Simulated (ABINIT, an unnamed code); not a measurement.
# CuCl (R3m): G0W0 on several meshes in ABINIT, part 2 of 2

Aim: the GW shift of CuCl (R3m) against the k mesh.

ABINIT 10.8.3; LDA and many-body steps on it, plane waves. Known limits of the many-body steps: not at the basis limit; d shell near the gap, gap tends to lie low; coarse k mesh.

So far. Step 4 (4×4×4): The gap on the mesh goes from 0.40 eV to 1.54 eV, a correction of +1.14 eV. Step 5 (Empty states on the mesh, 6×6×6 mesh, 53 bands): On this mesh the gap is 0.395 eV.

In doubt: a PseudoDojo file used here is known to give poor structures and forces, which bears on pressures, cells, forces and phonons.

### Step 6. Screening, 6×6×6 mesh, 49 bands, screening to 114.3 eV

This step: RPA screening on LDA, plane waves, norm-conserving pseudopotentials.

Input file run.abi:

```
acell 3*1.0 Angstrom
rprim 
  1.917158992637 1.106872260478 3.068559507900
  -1.917158992637 1.106872260478 3.068559507900
  -0.000000000000 -2.213744520957 3.068559507900
ntypat 2
znucl 29 17
natom 2
typat 1 2
xred 
  0.987294000000 0.987294000000 0.987294000000
  0.245706000000 0.245706000000 0.245706000000
pp_dirpath "pseudos"
pseudos "Cu.upf, Cl.upf"
ecut 38
ngkpt 6 6 6
nshiftk 1
shiftk 0 0 0
kptopt 1
chksymbreak 0
istwfk *1
occopt 1
irdwfk 1
optdriver 3
nband 49
ecuteps 4.2
inclvkb 2
awtr 1
symchi 1
indata_prefix "in"
outdata_prefix "out"
tmpdata_prefix "tmp"
```

Started as:

```sh
$ OMP_NUM_THREADS=1 mpirun -n 4 abinit run.abi > log
```

Numbers of over 12 decimals in the logs are rounded to 6 here.

The log of the run:

```text
.Version 10.8.3 of ABINIT. v10.8.2 released Aug 2026.

 Symmetries : space group R3 m (#160); Bravais hR (rhombohedral)
[... echo of the input left out ...]
== DATASET  1 ==================================================================
-   mpi_nproc: 4, omp_nthreads: 1 (-1 if OMP is not activated)

--- !DatasetInfo
iteration_state: {dtset: 1, }
dimensions: {natom: 2, nkpt: 32, mband: 49, nsppol: 1, nspinor: 1, nspden: 1, mpw: 2966, }
cutoff_energies: {ecut:  38.0, pawecutdg:  -1.0, }
electrons: {nelect:   2.60000000E+01, charge:   0.00000000E+00, occopt:   1.00000000E+00, tsmear:   1.00000000E-02, }

 SCREENING: Calculation of the susceptibility and dielectric matrices

 Based on a program developped by R.W. Godby, V. Olevano, G. Onida, and L. Reining.
 Incorporated in ABINIT by V. Olevano, G.-M. Rignanese, and M. Torrent.
.Using double precision arithmetic ; gwpc =  8

[... cell and pseudopotentials left out ...]
--------------------------------------------------------------------------------

 ==== K-mesh for the wavefunctions ====
 Number of points in the irreducible wedge :    32
[... list of points left out ...]
 Together with  6 symmetry operations and time-reversal symmetry
 yields   216 points in the full Brillouin Zone.

 ==== Q-mesh for the screening function ====
 Number of points in the irreducible wedge :    32
[... list of points left out ...]
 Together with  6 symmetry operations and time-reversal symmetry
 yields   216 points in the full Brillouin Zone.

 setmesh: FFT mesh size selected  =    27x   27x   27
          total number of points  =        19683

 vcoul_init : cutoff-mode = AUXILIARY_FUNCTION
 q-points for optical limit:   1
     1)      0.000010    0.000020    0.000030

- screening: taking advantage of time-reversal symmetry
- Maximum band index for partially occupied states nbvw = 13
- Remaining bands to be divided among processors   nbcw = 36
- Number of bands treated by each node ~9

 Number of electrons calculated from density =   26.0000; Expected =   26.0000
 average of density, n =  0.098613
 r_s =    1.3427
 omega_plasma =   30.2917 [eV]

 calculating chi0 at frequencies [eV] :
  1    0.000000E+00    0.000000E+00
  2    0.000000E+00    3.029167E+01

--------------------------------------------------------------------------------
  q-point number  1        q = ( 0.000000, 0.000000, 0.000000) [r.l.u.]
--------------------------------------------------------------------------------
[... chi0 elements left out ...]
 For q-point:  0.000010 0.000020 0.000030
  dielectric constant =  10.6392
  dielectric constant without local fields =  11.0284

  Average fulfillment of the sum rule on Im[epsilon] for q-point    1 :     30.25  [%]
[... wings left out ...]
  q-point number  2        q = ( 0.166667, 0.000000, 0.000000) [r.l.u.]
--------------------------------------------------------------------------------
[... chi0 elements left out ...]
  Average fulfillment of the sum rule on Im[epsilon] for q-point    2 :     42.94  [%]

 [... 30 further q-points ...]
```

Numbers from this step:

```yaml
eps_infinity_with_local_fields_on_this_mesh_along_the_program_s_q_direction: 10.64
the_same_without_local_fields: 11.03
plasma_frequency: 30.29 eV
plane_waves_in_the_screening_matrix: 113
```

### Step 7. 6×6×6

This step: G0W0 on LDA, plane waves, norm-conserving pseudopotentials.

run.abi: that of step 6 with these lines changed.

```diff
@@ -23,8 +23,15 @@
 irdwfk 1
-optdriver 3
+optdriver 4
 nband 49
+gwcalctyp 0
+ecutsigx 38
+symsigma 1
+nkptgw 1
+kptgw 
+  0.0000000000 0.0000000000 0.0000000000
+bdgw 
+  12 16
 ecuteps 4.2
-inclvkb 2
-awtr 1
-symchi 1
+irdscr 1
+ppmodel 1
 indata_prefix "in"
```

The log of the run:

```text
.Version 10.8.3 of ABINIT. v10.8.2 released Aug 2026.

 Symmetries : space group R3 m (#160); Bravais hR (rhombohedral)
[... echo of the input left out ...]
== DATASET  1 ==================================================================
-   mpi_nproc: 4, omp_nthreads: 1 (-1 if OMP is not activated)

--- !DatasetInfo
iteration_state: {dtset: 1, }
dimensions: {natom: 2, nkpt: 32, mband: 49, nsppol: 1, nspinor: 1, nspden: 1, mpw: 2966, }
cutoff_energies: {ecut:  38.0, pawecutdg:  -1.0, }
electrons: {nelect:   2.60000000E+01, charge:   0.00000000E+00, occopt:   1.00000000E+00, tsmear:   1.00000000E-02, }

 SIGMA: Calculation of the GW corrections

 Based on a program developped by R.W. Godby, V. Olevano, G. Onida, and L. Reining.
 Incorporated in ABINIT by V. Olevano, G.-M. Rignanese, and M. Torrent.
.Using double precision arithmetic ; gwpc =  8

[... cell and pseudopotentials left out ...]
--------------------------------------------------------------------------------

 ==== K-mesh for the wavefunctions ====
 Number of points in the irreducible wedge :    32
[... list of points left out ...]
 Together with  6 symmetry operations and time-reversal symmetry
 yields   216 points in the full Brillouin Zone.

 ==== Q-mesh for screening function ====
 Number of points in the irreducible wedge :    32
[... list of points left out ...]
 Together with  6 symmetry operations and time-reversal symmetry
 yields   216 points in the full Brillouin Zone.

 vcoul_init : cutoff-mode = AUXILIARY_FUNCTION
 q-points for optical limit:   1
     1)      0.000010    0.000020    0.000030
 setmesh: FFT mesh size selected  =    40x   40x   40
          total number of points  =        64000

 Number of electrons calculated from density =   26.0000; Expected =   26.0000
[...]
number of q-points in IBZ                          32
 number of symmetry operations                       6
 number of k-points in BZ                          216
 number of q-points in BZ                          216
 number of frequencies for dSigma/dE                 9
 frequency step for dSigma/dE [eV]                0.25
 number of omega for Sigma on real axis              0
 max omega for Sigma on real axis  [eV]           0.00
 zcut for avoiding poles [eV]                     0.10

 EPSILON^-1 parameters (SCR file):
 dimension of the eps^-1 matrix on file            113
 dimension of the eps^-1 matrix used               113
 number of plane-waves for wavefunctions          2921
 number of bands                                    49
 number of q-points in IBZ                          32
 number of frequencies                               2
 number of real frequencies                          1
 number of imag frequencies                          1

 matrix elements of self-energy operator (all in [eV])

 Perturbative Calculation

--- !SelfEnergy_ee
iteration_state: {dtset: 1, }
kpoint     : [   0.000,    0.000,    0.000, ]
spin       : 1
KS_gap     :    0.395
QP_gap     :    1.676
Delta_QP_KS:    1.280
data: !SigmaeeData |
     Band     E0 <VxcDFT>   SigX SigC(E0)      Z dSigC/dE  Sig(E)    E-E0       E
       12   4.199 -28.325 -35.306   6.288   0.743  -0.347 -28.840  -0.515   3.683
       13   4.199 -28.325 -35.306   6.288   0.743  -0.347 -28.840  -0.515   3.683
       14   4.594 -11.484  -7.058  -3.486   0.814  -0.228 -10.719   0.765   5.359
       15  10.662 -11.652  -6.036  -4.146   0.813  -0.230 -10.457   1.195  11.857
       16  10.662 -11.652  -6.036  -4.146   0.813  -0.230 -10.457   1.195  11.857

== END DATASET(S) ==============================================================
================================================================================

 -outvars: echo values of variables after computation  --------
           etotal      0.0000000000E+00
            nband          49
             nkpt          32
          spgroup         160
 [... the other variables as echoed above ...]

 Calculation completed.
```

Numbers from this step:

- G0W0 gap on the points computed: 1.676 eV
- starting gap on the mesh: 0.3954 eV
- k of the valence top: 0, 0, 0
- k of the conduction bottom: 0, 0, 0
- Z at the valence top: 0.743
- Z at the conduction bottom: 0.814
- least direct G0W0 gap on the computed points: 1.676 eV

Against G0W0 in ABINIT (4×4×4 mesh, 49 bands, screening to 114.3 eV, Godby-Needs plasmon pole), the gap moves by +0.138 eV.

### Step 8. The runs together

```csv
run,mesh,bands,screening cutoff (eV),DFT gap (eV),gap on the mesh (eV),direct (eV),ε∞ used
4×4×4,4×4×4,49,114.3,0.395,1.538,1.538,23.79
6×6×6,6×6×6,49,114.3,0.395,1.676,1.676,10.64
```

### Step 9. Results

| Property | Result |
| --- | --- |
| 4×4×4 | 1.538 eV |
| 6×6×6 | 1.676 eV |
| known limits | not at the basis limit; d shell near the gap, gap tends to lie low; coarse k mesh |

What this shows: 6×6×6: +0.138 eV against 4×4×4. Bands and cutoff are finite, so the gap is not at the basis limit. The miss can reach some tenths of an eV and take either sign; the mesh is an error of its own. In the G0W0 runs levels were corrected at 1 k point alone, so a gap called «on the mesh» is the least over those, and an edge elsewhere would be missed. The 4×4×4 mesh is coarse for this cell, which bears on the long-range parts of exchange and screening. A d shell, filled or nearly so, lies near the gap. One-shot GW converges very slowly in bands there, not always from below, and on a semilocal start the gap tends to come out low; starts rich in exact exchange can overshoot instead.

[Paths, hosts, dates, memory and timing lines, banners, echoed tables and standing remarks are left out of the program output.]

[Logs are printed without paths, hosts, clocks, repeated set-up lines and the standing remarks that a program may print on its own settings, such as how far it seeks lower states.]

[Runs of the session that timed out or met a known fault of the program may be left out.]

[Hosts, paths, dates, database ids (printed as entryN), source tags and the programs' standing remarks are cut or masked in the printed files.]

[G0W0 gaps are taken among the corrected bands and points alone; a level outside them can change the order at an edge.]

[Where the unnamed code stands beside ABINIT at settings called matched, ABINIT's density can come from a denser mesh and the files from another edition; pairs whose starting gaps differed by over 0.03 eV were left out, so agreement reads better than it is.]
